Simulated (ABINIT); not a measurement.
An input for ABINIT 10.8.3 (TlBr (Pm-3m)):

```
acell 3*1.0 Angstrom
rprim 
  3.980000000000 0.000000000000 0.000000000000
  0.000000000000 3.980000000000 0.000000000000
  0.000000000000 0.000000000000 3.980000000000
ntypat 2
znucl 81 35
natom 2
typat 1 2
xred 
  0.000000000000 0.000000000000 0.000000000000
  0.500000000000 0.500000000000 0.500000000000
pp_dirpath "pseudos"
pseudos "Tl.upf, Br.upf"
ecut 27
ngkpt 4 4 4
nshiftk 1
shiftk 0 0 0
kptopt 1
chksymbreak 0
istwfk *1
occopt 1
irdwfk 1
optdriver 3
nband 217
ecuteps 7
inclvkb 2
awtr 1
symchi 1
irdqps 1
gwcalctyp 28
nqptdm 9
qptdm 
  0.2500000000 0.0000000000 0.0000000000
  0.5000000000 0.0000000000 0.0000000000
  0.2500000000 0.2500000000 0.0000000000
  0.5000000000 0.2500000000 0.0000000000
  0.5000000000 0.5000000000 0.0000000000
  0.2500000000 0.2500000000 0.2500000000
  0.5000000000 0.2500000000 0.2500000000
  0.5000000000 0.5000000000 0.2500000000
  0.5000000000 0.5000000000 0.5000000000
indata_prefix "in"
outdata_prefix "out"
tmpdata_prefix "tmp"
```

```sh
OMP_NUM_THREADS=1 mpirun -n 8 abinit run.abi > log; mrgscr < mrgscr.stdin
```

Question: How long will it take on 8 MPI ranks of Arm Neoverse V2, shared host, and how much memory?

It took 39 s; on shared hardware allow 19 s to 77 s. Peak host memory was 1.7 GiB.

[Paths, hosts, dates, memory and timing lines, banners, echoed tables and standing remarks are left out of the program output.]

[Logs are printed without paths, hosts, clocks, repeated set-up lines and the standing remarks that a program may print on its own settings, such as how far it seeks lower states.]

[Runs of the session that timed out or met a known fault of the program may be left out.]

[Hosts, paths, dates, database ids (printed as entryN), source tags and the programs' standing remarks are cut or masked in the printed files.]

[G0W0 gaps are taken among the corrected bands and points alone; a level outside them can change the order at an edge.]

[Where the unnamed code stands beside ABINIT at settings called matched, ABINIT's density can come from a denser mesh and the files from another edition; pairs whose starting gaps differed by over 0.03 eV were left out, so agreement reads better than it is.]
